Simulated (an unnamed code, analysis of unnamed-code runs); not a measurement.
# Charge state +1 of V_O (site 2) in Li2Si2O5 (Ccc2)

Aim: the structure, spin and electronic states of V_O (site 2) in Li2Si2O5 (Ccc2) with charge +1. The model is a cell of 216 host atoms with 1 O taken out.

Main program and level: unnamed code; plane-wave PAW DFT, PBEsol; relaxation and single points of a defect supercell at fixed charge in a uniform background.

## 1. The structure

The cell holds 215 atoms: 48 Li, 48 Si and 119 O. Its edges and angles: a = 11.652 Å, b = 14.671 Å, c = 14.369 Å, α = 90.0°, β = 90.0°, γ = 90.0°. It derives from Li2Si2O5 (space group Ccc2). Nearest the centre at fractional (0.453, 0.363, 0.643): Si52 at 1.66 Å, Si190 at 1.66 Å, Li75 at 2.04 Å, O174 at 2.64 Å, O210 at 2.64 Å, O204 at 2.65 Å, O60 at 2.67 Å, O58 at 2.67 Å. The cell carries charge +1.

The host's dielectric constants go in as inputs: (2.52, 2.54, 2.57) for the electrons alone, (5.05, 4.97, 5.61) with the ions, from a response run on this crystal (DFPT, PBEsol) at that run's own cell.

The cell's shortest repeat is 11.7 Å.

The run is spin-polarised, with the moment locked to 1 μB.

## 2. Geometry, PBEsol

Each atom starts 0.08 Å or so off its site in a random direction. Forces are taken at the zone centre alone. The cell holds 1 electron fewer than the neutral one, with a uniform background that keeps it neutral on the whole. The electron count is odd, so at least one spin is unpaired; this run locks the moment at 1 μB.

qp1_M1.relax_smeared/input.yaml

```yaml
crystal:
  lattice:
    - [-5.82605845, 0.0, 0.0]
    - [0.0, 14.67097031, 0.0]
    - [0.0, 0.0, -4.78970753]
  atoms:
    - { symbol: Li, position: [0.1520884, 0.05748751, 0.5963174] }
    - { symbol: Li, position: [0.6520884, 0.55748751, 0.5963174] }
    - { symbol: Li, position: [0.1520884, 0.94251249, 0.0963174] }
    - { symbol: Li, position: [0.6520884, 0.44251249, 0.0963174] }
    - { symbol: Li, position: [0.3479116, 0.55748751, 0.0963174] }
    - { symbol: Li, position: [0.8479116, 0.05748751, 0.0963174] }
    - { symbol: Li, position: [0.3479116, 0.44251249, 0.5963174] }
    - { symbol: Li, position: [0.8479116, 0.94251249, 0.5963174] }
    - { symbol: Si, position: [0.34408784, 0.14774883, 0.09358496] }
    - { symbol: Si, position: [0.84408784, 0.64774883, 0.09358496] }
    - { symbol: Si, position: [0.15591216, 0.35225117, 0.09358496] }
    - { symbol: Si, position: [0.65591216, 0.85225117, 0.09358496] }
    - { symbol: Si, position: [0.15591216, 0.64774883, 0.59358496] }
    - { symbol: Si, position: [0.65591216, 0.14774883, 0.59358496] }
    - { symbol: Si, position: [0.34408784, 0.85225117, 0.59358496] }
    - { symbol: Si, position: [0.84408784, 0.35225117, 0.59358496] }
    - { symbol: O, position: [0.33174718, 0.57100984, 0.49888785] }
    - { symbol: O, position: [0.83174718, 0.07100984, 0.49888785] }
    - { symbol: O, position: [0.33174718, 0.42899016, 0.99888785] }
    - { symbol: O, position: [0.83174718, 0.92899016, 0.99888785] }
    - { symbol: O, position: [0.25, 0.75, 0.53445223] }
    - { symbol: O, position: [0.75, 0.25, 0.53445223] }
    - { symbol: O, position: [0.16825282, 0.92899016, 0.49888785] }
    - { symbol: O, position: [0.66825282, 0.42899016, 0.49888785] }
    - { symbol: O, position: [0.25, 0.25, 0.03445223] }
    - { symbol: O, position: [0.75, 0.75, 0.03445223] }
    - { symbol: O, position: [0.40512966, 0.8628393, 0.93031634] }
    - { symbol: O, position: [0.90512966, 0.3628393, 0.93031634] }
    - { symbol: O, position: [0.40512966, 0.1371607, 0.43031634] }
    - { symbol: O, position: [0.90512966, 0.6371607, 0.43031634] }
    - { symbol: O, position: [0.09487034, 0.3628393, 0.43031634] }
    - { symbol: O, position: [0.59487034, 0.8628393, 0.43031634] }
    - { symbol: O, position: [0.09487034, 0.6371607, 0.93031634] }
    - { symbol: O, position: [0.59487034, 0.1371607, 0.93031634] }
    - { symbol: O, position: [0.16825282, 0.07100984, 0.99888785] }
    - { symbol: O, position: [0.66825282, 0.57100984, 0.99888785] }
  supercell: [2, 1, 3]
  defects: [{ vacancy: 63 }]
total_charge: 1
basis:
  ecutwfc: 420
  xc_grid: 2
hamiltonian:
  xc: pbesol
kpoints:
  mp_grid: { grid: [1, 1, 1] }
magnetization:
  spin_polarized: true
  initial_magnetization: 1
  spin_locking: { lock_magnetization: hard }
scf:
  occupations: { method: fermi_dirac, width: 0.01 }
  max_iter: 100
output:
  forces: true
  charged_corrections: { epsilon: [2.52, 2.54, 2.57], static_epsilon: [5.05, 4.97, 5.61] }
relax:
  f_tol: 0.01
  max_steps: 80
  random_displacement: { amplitude: 0.08, seed: 7 }
checkpoint:
  write: "../qp1_M1.relax_smeared.run"
  compress: false
  write_wavefunctions: true
  write_every: 100000
```

On the command line:

```
$ dft run input.yaml --threads 4 --pin off --max-ram 15073MiB --backend cpu --events-out ev --progress --plain --runs-dir out
```

Numbers of over 12 decimals in the logs are rounded to 6 here.

The program printed:

```text
[... repeated set-up lines and file paths are left out, and long positions are rounded to six places ...]
Engine: dft, aarch64-unknown-linux-gnu
Pseudopotentials: kind: paw
Pseudopotential: Li, paw, valence charge 3, recommended cutoff 420 eV (normal), Li.paw
Pseudopotential: Si, paw, valence charge 4, recommended cutoff 420 eV (normal), Si.paw
Pseudopotential: O, paw, valence charge 6, recommended cutoff 420 eV (normal), O.paw
Functional definition: PBEsol
  exchange = pbesol_x
  correlation = pbesol_c
Crystal: 215 atoms, lattice volume = 2456.371 Å³
Basis set: ecut = 420 eV, 47987 PW (Γ), exchange–correlation on 160×200×200 points (8 copies of the dense FFT grid, shifted against one another)
Bands: 740, of which v1, the nominal top of the filled ones, is band 525 counted from 1 (524 counted from 0)
Symmetry: 1 space group operations
k-points: 1
Non-local potential: Li, projectors of the file, l = 0: 3, l = 1: 2, l = 2: 1
Non-local potential: Si, projectors of the file, l = 0: 2, l = 1: 2, l = 2: 2
Non-local potential: O, projectors of the file, l = 0: 2, l = 1: 2, l = 2: 1
PAW form: soft (Blöchl's): semilocal exchange-correlation on the pseudo side does not see the compensation charge
PAW frozen core: Si, regenerated for the run's functional, and the local potential with it (the file was generated under x = pbe(κ = 0.804, μ = 0.219515), c = pbe(β = 0.066725))
PAW frozen core: O, regenerated for the run's functional, and the local potential with it (the file was generated under x = pbe(κ = 0.804, μ = 0.219515), c = pbe(β = 0.066725))
PAW one-centre angular grid: Li, 110 points (default); XC on 64 Gauss nodes
PAW one-centre angular grid: Si, 110 points (default); XC on 64 Gauss nodes
PAW one-centre angular grid: O, 110 points (default); XC on 64 Gauss nodes
Initial density: superposition of atomic densities (chi_scale 0.1, normalization cell, long waves kept (reshape's long-wave potential 0.46 eV rms))
Starting moments: Σ|m| = 1 μB on 215 of 215 sites
Initial wavefunctions: pseudopotential atomic-orbital guess
Functional: x = pbesol(κ = 0.804, μ = 0.123457), c = pbesol(β = 0.046)
SCF iter   1: F=—  HF=-106697.852633 eV  |F-HF|=—  |Δ(HF+E_count)|=         —  Δρ=5.51e-2 (↑5.47e-2 ↓5.51e-2)  dr2=3.92e2  dr2_m=1.12e-1  M=1.000 μB ∫|m|=1.045 μB  β_m=0.30  ethr=3.10e-3  ⟨swp⟩=6.0  Hψ=6536  notcnv=0  defer=164
preconditioner: auto → Resta (q_TF=auto, 2.368 Å⁻¹)  ε∞=2.8  [insulator: Δε(μ)=1.418 eV  Ē_g=17.049 eV  σ=0.010 eV  W_gap=1.00  n_scr=548 (ndim 8)  ℏωp=23.1 eV  f_vac=0.004  D(μ)=0.00/eV (n_scr^D=0)  ε∞_Penn≈2.8]
spin=Collinear: Resta preconditioning applied to the charge; magnetization (m = ρ↑ − ρ↓) channel mixes plain (no charge-response kernel on spin).
SCF iter   2: F=—  HF=-106608.761064 eV  |F-HF|=—  |Δ(HF+E_count)|=    8.91e1  Δρ=2.67e-2 (↑2.64e-2 ↓2.67e-2)  dr2=1.17e2  dr2_m=5.93e-2  M=1.000 μB ∫|m|=1.036 μB  β_m=0.44  ethr=3.10e-3  ⟨swp⟩=3.0  Hψ=2667  notcnv=0  defer=422
SCF iter   3: F=—  HF=-106576.060976 eV  |F-HF|=—  |Δ(HF+E_count)|=    3.27e1  Δρ=1.45e-2 (↑1.18e-2 ↓1.45e-2)  dr2=1.94e1  dr2_m=3.64e-1  M=1.000 μB ∫|m|=1.361 μB  β_m=0.63  ethr=3.10e-3  ⟨swp⟩=3.5  Hψ=2233  notcnv=0  defer=422
SCF iter   4: F=—  HF=-106574.934574 eV  |F-HF|=—  |Δ(HF+E_count)|=    1.13e0  Δρ=1.20e-2 (↑6.53e-3 ↓1.20e-2)  dr2=1.15e1  dr2_m=3.10e-1  M=1.000 μB ∫|m|=1.205 μB  β_m=0.53  ethr=1.85e-3  ⟨swp⟩=4.0  Hψ=2615  notcnv=0  defer=420
SCF iter   5: F=—  HF=-106572.689228 eV  |F-HF|=—  |Δ(HF+E_count)|=    2.25e0  Δρ=6.06e-3 (↑1.75e-3 ↓6.06e-3)  dr2=3.10e0  dr2_m=1.93e-1  M=1.000 μB ∫|m|=1.192 μB  β_m=0.68  ethr=1.09e-3  ⟨swp⟩=3.5  Hψ=2195  notcnv=0  defer=420
SCF iter   6: F=—  HF=-106572.278903 eV  |F-HF|=—  |Δ(HF+E_count)|=   4.10e-1  Δρ=3.99e-3 (↑9.49e-4 ↓3.99e-3)  dr2=1.22e0  dr2_m=7.67e-2  M=1.000 μB ∫|m|=1.143 μB  β_m=0.84  ethr=2.96e-4  ⟨swp⟩=3.0  Hψ=1720  notcnv=0  defer=423
SCF iter   7: F=—  HF=-106572.301318 eV  |F-HF|=—  |Δ(HF+E_count)|=   2.24e-2  Δρ=8.43e-3 (↑6.08e-4 ↓8.43e-3)  dr2=4.91e0  dr2_m=3.79e-1  M=1.000 μB ∫|m|=1.157 μB  β_m=0.68  ethr=1.16e-4  ⟨swp⟩=5.0  Hψ=2170  notcnv=0  defer=423  recentre
SCF iter   8: F=—  HF=-106572.161078 eV  |F-HF|=—  |Δ(HF+E_count)|=   1.40e-1  Δρ=2.46e-3 (↑4.06e-4 ↓2.46e-3)  dr2=4.14e-1  dr2_m=3.29e-2  M=1.000 μB ∫|m|=1.099 μB  β_m=0.59  ethr=1.16e-4  ⟨swp⟩=4.5  Hψ=1778  notcnv=0  defer=422
SCF iter   9: F=—  HF=-106572.146654 eV  |F-HF|=—  |Δ(HF+E_count)|=   1.44e-2  Δρ=2.18e-3 (↑1.62e-4 ↓2.18e-3)  dr2=3.34e-1  dr2_m=2.68e-2  M=1.000 μB ∫|m|=1.092 μB  β_m=0.60  ethr=3.95e-5  ⟨swp⟩=2.0  Hψ=1388  notcnv=0  defer=422
SCF iter  10: F=—  HF=-106572.124638 eV  |F-HF|=—  |Δ(HF+E_count)|=   2.20e-2  Δρ=1.82e-3 (↑7.16e-5 ↓1.82e-3)  dr2=2.07e-1  dr2_m=1.87e-2  M=1.000 μB ∫|m|=1.085 μB  β_m=0.80  ethr=3.19e-5  ⟨swp⟩=3.0  Hψ=1077  notcnv=0  defer=422
SCF iter  11: F=—  HF=-106572.118042 eV  |F-HF|=—  |Δ(HF+E_count)|=   6.60e-3  Δρ=1.68e-3 (↑1.24e-4 ↓1.68e-3)  dr2=1.95e-1  dr2_m=1.59e-2  M=1.000 μB ∫|m|=1.080 μB  β_m=0.90  ethr=1.97e-5  ⟨swp⟩=1.5  Hψ=1059  notcnv=0  defer=422
SCF iter  12: F=—  HF=-106572.126415 eV  |F-HF|=—  |Δ(HF+E_count)|=   8.37e-3  Δρ=5.38e-3 (↑1.16e-4 ↓5.38e-3)  dr2=2.10e0  dr2_m=1.63e-1  M=1.000 μB ∫|m|=1.083 μB  β_m=0.63  ethr=1.86e-5  ⟨swp⟩=3.0  Hψ=1081  notcnv=0  defer=422  recentre
SCF iter  13: F=—  HF=-106572.113899 eV  |F-HF|=—  |Δ(HF+E_count)|=   1.25e-2  Δρ=2.57e-3 (↑5.99e-5 ↓2.57e-3)  dr2=4.95e-1  dr2_m=3.70e-2  M=1.000 μB ∫|m|=1.061 μB  β_m=0.82  ethr=1.86e-5  ⟨swp⟩=1.0  Hψ=1702  notcnv=0  defer=422
SCF iter  14: F=—  HF=-106572.112414 eV  |F-HF|=—  |Δ(HF+E_count)|=   1.48e-3  Δρ=1.10e-3 (↑1.16e-4 ↓1.10e-3)  dr2=9.32e-2  dr2_m=7.13e-3  M=1.000 μB ∫|m|=1.067 μB  β_m=0.57  ethr=1.86e-5  ⟨swp⟩=3.0  Hψ=1068  notcnv=0  defer=422
SCF iter  15: F=—  HF=-106572.110885 eV  |F-HF|=—  |Δ(HF+E_count)|=   1.53e-3  Δρ=7.78e-4 (↑3.54e-5 ↓7.78e-4)  dr2=4.42e-2  dr2_m=3.45e-3  M=1.000 μB ∫|m|=1.063 μB  β_m=0.49  ethr=8.89e-6  ⟨swp⟩=1.0  Hψ=1058  notcnv=0  defer=422
SCF iter  16: F=—  HF=-106572.110161 eV  |F-HF|=—  |Δ(HF+E_count)|=   7.24e-4  Δρ=3.52e-4 (↑1.38e-5 ↓3.52e-4)  dr2=7.49e-3  dr2_m=6.84e-4  M=1.000 μB ∫|m|=1.058 μB  β_m=0.50  ethr=4.21e-6  ⟨swp⟩=1.0  Hψ=1058  notcnv=0  defer=422
SCF iter  17: F=—  HF=-106572.110046 eV  |F-HF|=—  |Δ(HF+E_count)|=   1.15e-4  Δρ=6.92e-5 (↑9.30e-6 ↓6.92e-5)  dr2=1.78e-4  dr2_m=2.55e-5  M=1.000 μB ∫|m|=1.058 μB  β_m=0.50  ethr=7.14e-7  ⟨swp⟩=1.0  Hψ=1058  notcnv=0  defer=422
[...]
[... the SCF cycles and remarks between the steps are left out from here to the last step ...]
relax step   2: F+E_penalty+E_count = -106581.56425929 eV  Δ(F+E_penalty+E_count) = -9.457e0 eV  max|allowed force component| = 4.151e0 eV/Å  Δτ_max = 0.0947 Å  (13 SCF iters, dr2 threshold 1.00e-4 eV, accepted)
relax step   3: F+E_penalty+E_count = -106587.57813050 eV  Δ(F+E_penalty+E_count) = -6.014e0 eV  max|allowed force component| = 8.537e-1 eV/Å  Δτ_max = 0.2000 Å  (7 SCF iters, dr2 threshold 1.00e-4 eV, accepted)
relax step   4: F+E_penalty+E_count = -106587.90559360 eV  Δ(F+E_penalty+E_count) = -3.275e-1 eV  max|allowed force component| = 2.161e-1 eV/Å  Δτ_max = 0.0649 Å  (6 SCF iters, dr2 threshold 4.55e-5 eV, accepted)
relax step   5: F+E_penalty+E_count = -106587.76180332 eV  Δ(F+E_penalty+E_count) = +1.438e-1 eV  max|allowed force component| = 3.071e-1 eV/Å  Δτ_max = 0.1377 Å  (8 SCF iters, dr2 threshold 2.92e-6 eV, rejected (line search))
relax step   6: F+E_penalty+E_count = -106587.93793022 eV  Δ(F+E_penalty+E_count) = -3.234e-2 eV  max|allowed force component| = 5.001e-2 eV/Å  Δτ_max = 0.0321 Å  (9 SCF iters, accepted)
relax step   7: F+E_penalty+E_count = -106587.94073016 eV  Δ(F+E_penalty+E_count) = -2.800e-3 eV  max|allowed force component| = 2.676e-2 eV/Å  Δτ_max = 0.0073 Å  (6 SCF iters, dr2 threshold 1.56e-7 eV, accepted)
relax step   8: F+E_penalty+E_count = -106587.94162030 eV  Δ(F+E_penalty+E_count) = -8.901e-4 eV  max|allowed force component| = 1.856e-2 eV/Å  Δτ_max = 0.0048 Å  (6 SCF iters, accepted)
relax step   9: F+E_penalty+E_count = -106587.94227653 eV  Δ(F+E_penalty+E_count) = -6.562e-4 eV  max|allowed force component| = 1.641e-2 eV/Å  Δτ_max = 0.0084 Å  (7 SCF iters, accepted)
relax step  10: F+E_penalty+E_count = -106587.94254932 eV  Δ(F+E_penalty+E_count) = -2.728e-4 eV  max|allowed force component| = 1.381e-2 eV/Å  Δτ_max = 0.0057 Å  (6 SCF iters, dr2 threshold 1.30e-7 eV, accepted)
relax step  11: F+E_penalty+E_count = -106587.94273520 eV  Δ(F+E_penalty+E_count) = -1.859e-4 eV  max|allowed force component| = 8.813e-3 eV/Å  Δτ_max = 0.0066 Å  (6 SCF iters, dr2 threshold 1.35e-7 eV, accepted)
iter 1 solved again at ethr=6.38e-12 eV; its pass at ethr=3.10e-3 eV (dr2=6.69e-8 eV) is discarded
SCF iter   1: F=—  HF=-106587.942735 eV  |F-HF|=—  |Δ(HF+E_count)|=         —  Δρ=1.10e-6 (↑1.10e-6 ↓1.09e-6)  dr2=6.67e-8  dr2_m=2.95e-10  M=1.000 μB ∫|m|=1.046 μB  β_m=0.30  ethr=6.38e-12  ⟨swp⟩=1.0  Hψ=4104  notcnv=0  defer=423
SCF iter   2: F=-106587.942735 eV  HF=-106587.942735 eV  |F-HF|=4.89e-9  |Δ(HF+E_count)|=   1.06e-9  Δρ=7.07e-7 (↑7.07e-7 ↓7.00e-7)  dr2=3.07e-8  dr2_m=1.42e-10  M=1.000 μB ∫|m|=1.046 μB  ethr=6.36e-12  ⟨swp⟩=3.0  Hψ=2539  notcnv=0
SCF 12 converged in 2 iterations: F = -106587.942735 eV  dr2 = 3.07e-8
relax step  12: F+E_penalty+E_count = -106587.94273521 eV  Δ(F+E_penalty+E_count) = -1.177e-8 eV  max|allowed force component| = 8.809e-3 eV/Å  Δτ_max = 0.0000 Å  (2 SCF iters, accepted)
NSCF: frozen V_eff on 1 k-points
the band table was solved once a step of the walk had ended and its energy, with any forces and stress, was formed, with the checks that follow a solve (6097 applications of the Hamiltonian). They found nothing against the state; [...]
SCF converged after 2 iterations
Magnetization: 1.0000 μB (525.0000 up, 524.0000 down)
Absolute magnetization: 1.0496 μB (∫|ρ↑−ρ↓|, with the PAW one-centre terms)
Spin contamination: 0.0017 ħ² per cell (⟨S²⟩ above its minimum at these occupations)
Per-site moments (μB) at R_I (Å): [(9.358010695141114e-6, 0.798475), (9.104590825108201e-6, 0.795650), (1.4736807305411776e-7, 0.797781), [... 212 left out ...]
Free energy (F): -106587.942735 eV
Harris-Foulkes:  -106587.942735 eV  (|F-HF|=4.89e-9)
Internal energy: -106587.942735 eV  (E = F + TS)
E sigma→0 (E₀):  -106587.942735 eV
Fermi energy:    3.427804 (↑ 5.318409, ↓ 3.288592) eV
--- Per-component energies (eV) ---
  E_band       = -7481.515043
  E_kinetic    = 24368.563410
  E_local      = -62248.931248  (includes V_loc(G=0)·N_el)
  E_nonlocal   = 5339.527264
  E_hartree    = 22139.725766
  E_xc         = -11911.482590
  E_vxc        = -14175.663911  (∫ρ·V_xc dr)
  E_paw        = -43119.131134  (= ΣΔE_a)
  E_vpaw       = -5044.765042  (= ΣTr[D̂ρ^β])
  E_aug_tail   = 0.303893  (compensation charges beyond the density's cutoff)
  E_ewald      = -41162.232268
  E_core_change = 5.714173  (= ΣΔE_core)
  E_smearing   = -0.000000  (= −TS)
  E_closure    = -0.000000  (closes the sum)
  E_deformation_potential = 12.918975  (in the stress; not in F)
  Σ components = -106587.942735   (vs F -106587.942735, Δ=0.00e0)
--- Forces (eV/Å), atoms counted from 1 ---
  atom   1  Li    -0.00051333     0.00068185     0.00072076
  atom   2  Li    -0.00077003    -0.00063973     0.00055723
  [... 49 atoms left out ...]
  atom  52  Si     0.00187169     0.00160924    -0.00701339
  [... 5 atoms left out ...]
  atom  58  O     -0.00274716    -0.00037721     0.00878946
  [... 1 atom left out ...]
  atom  60  O     -0.00346272    -0.00425575     0.00072049
  [... 14 atoms left out ...]
  atom  75  Li     0.00308365    -0.00089976     0.00142769
  [... 11 atoms left out ...]
  atom  87  Si     0.00035044     0.00148367     0.00209451
  [... 74 atoms left out ...]
  atom 162  O      0.00192429     0.00090337    -0.00006067
  [... 11 atoms left out ...]
  atom 174  O      0.00222483     0.00045344    -0.00063854
  [... 15 atoms left out ...]
  atom 190  Si    -0.00118185     0.00097159     0.00386119
  [... 13 atoms left out ...]
  atom 204  O     -0.00158815    -0.00033037    -0.00194911
  [... 5 atoms left out ...]
  atom 210  O      0.00084585    -0.00392394    -0.00244331
  [... 5 atoms left out ...]
  max |Σ_I F_I| component: 5.59e-5 eV/Å
--- Charged-cell corrections in eV (Makov–Payne, q = +1.000 e, ε = [5.050, 4.970, 5.610]) ---
  F (periodic)     = -106587.942735  (uncorrected; the corrections below are reported, never added to it)
  E_corr1          = +0.286649  (monopole, q²α_M/2ε̄L, of the cell on which ε is isotropic)
  F Makov-Payne    = -106587.656086  (F + E_corr1; no measured alignment; for a localised charge, not one spread in a band: unchecked)
  no potential alignment in this run, which stands beside a crystal: run the host's input off dft write-host-input, and read the two finished runs by dft place-levels (neither reads a slab, a wire or a sheet, whose cell leaves a vacuum)
--- Band table (eV) ---
  k-point 0 ↑: bands = ["-39.1980", "-39.0290", "-38.9818", "-38.9353", [... 732 left out ...] "14.7671", "14.7805", "14.7932", "14.8173"]
  k-point 0 ↓: bands = ["-39.1969", "-39.0276", "-38.9791", "-38.9349", [... 732 left out ...] "14.7707", "14.7843", "14.7969", "14.8266"]
--- Relaxed structure (12 steps of the walk, 11 accepted, 0 SCFs on fresh bases) ---
  F+E_penalty+E_count = -106587.94273521 eV   max|allowed force component| = 8.809e-3 eV/Å
  atoms:
    - { symbol: Li, position: [0.076306, 0.057389, 0.199829] }
    - { symbol: Li, position: [0.325870, 0.558357, 0.198742] }
    [... 49 atoms left out ...]
    - { symbol: Si, position: [0.434515, 0.349168, 0.533464] }
    [... 5 atoms left out ...]
    - { symbol: O, position: [0.384864, 0.248118, 0.524805] }
    [... 1 atom left out ...]
    - { symbol: O, position: [0.345612, 0.429426, 0.521204] }
    [... 14 atoms left out ...]
    - { symbol: Li, position: [0.313414, 0.450349, 0.698877] }
    [... 11 atoms left out ...]
    - { symbol: Si, position: [0.416754, 0.351852, 0.862080] }
    [... 74 atoms left out ...]
    - { symbol: O, position: [0.660373, 0.430578, 0.658987] }
    [... 11 atoms left out ...]
    - { symbol: O, position: [0.554015, 0.361073, 0.475143] }
    [... 15 atoms left out ...]
    - { symbol: Si, position: [0.583358, 0.349570, 0.694539] }
    [... 13 atoms left out ...]
    - { symbol: O, position: [0.622578, 0.247366, 0.673764] }
    [... 5 atoms left out ...]
    - { symbol: O, position: [0.539341, 0.363645, 0.801215] }
    [... 5 atoms left out ...]
```

It took 19 min on 4 threads of Arm Neoverse V2, shared host; peak memory 9.1 GiB.

Relaxation path:

```csv
step,energy less that of the first step (eV),largest force component (eV/Å)
1,0.0000,7.5556
2,-9.4574,4.1513
3,-15.4713,0.8537
4,-15.7987,0.2161
5,-15.6549,0.3071
6,-15.8311,0.0500
7,-15.8339,0.0268
8,-15.8347,0.0186
9,-15.8354,0.0164
10,-15.8357,0.0138
11,-15.8359,0.0088
12,-15.8359,0.0088
```

Relaxation step 5 was tried and not accepted.

The atoms that moved most (Å, from the sites as typed, ahead of the random displacement, the mean shift of all atoms taken out):

```csv
atom,dx,dy,dz,length
O60,-0.137,0.003,-0.311,0.340
O58,-0.118,-0.031,-0.192,0.228
Li75,0.144,0.112,-0.003,0.182
Si52,-0.148,-0.048,-0.034,0.160
O210,0.091,0.009,0.127,0.156
O162,0.061,0.020,0.104,0.122
Li150,-0.040,0.033,0.096,0.109
Si190,-0.066,-0.042,0.047,0.091
```

The largest force component ends at 0.0088 eV/Å, within the tolerance of 0.01 eV/Å. The energy fell by 15.84 eV, counted from the randomly displaced start.

Neighbours of the ideal centre at the end:

```csv
atom,distance (Å)
Si52,1.607
Si190,1.703
Li75,2.216
O60,2.365
O210,2.482
O58,2.522
O162,2.627
O204,2.643
O174,2.692
```

(Part 1 of 2 ends here.)

[Logs are printed without paths, hosts, clocks, repeated set-up lines and the standing remarks that a program may print on its own settings, such as how far it seeks lower states.]

[Hosts, paths, dates, database ids (printed as entryN), source tags and the programs' standing remarks are cut or masked in the printed files.]

[A defect's name tells the site on which it was built; relaxed atoms can leave that site.]

[For some hosts the program warned that the k-mesh of the response run may be too coarse for force constants and the static dielectric constant; such warnings are not shown here.]
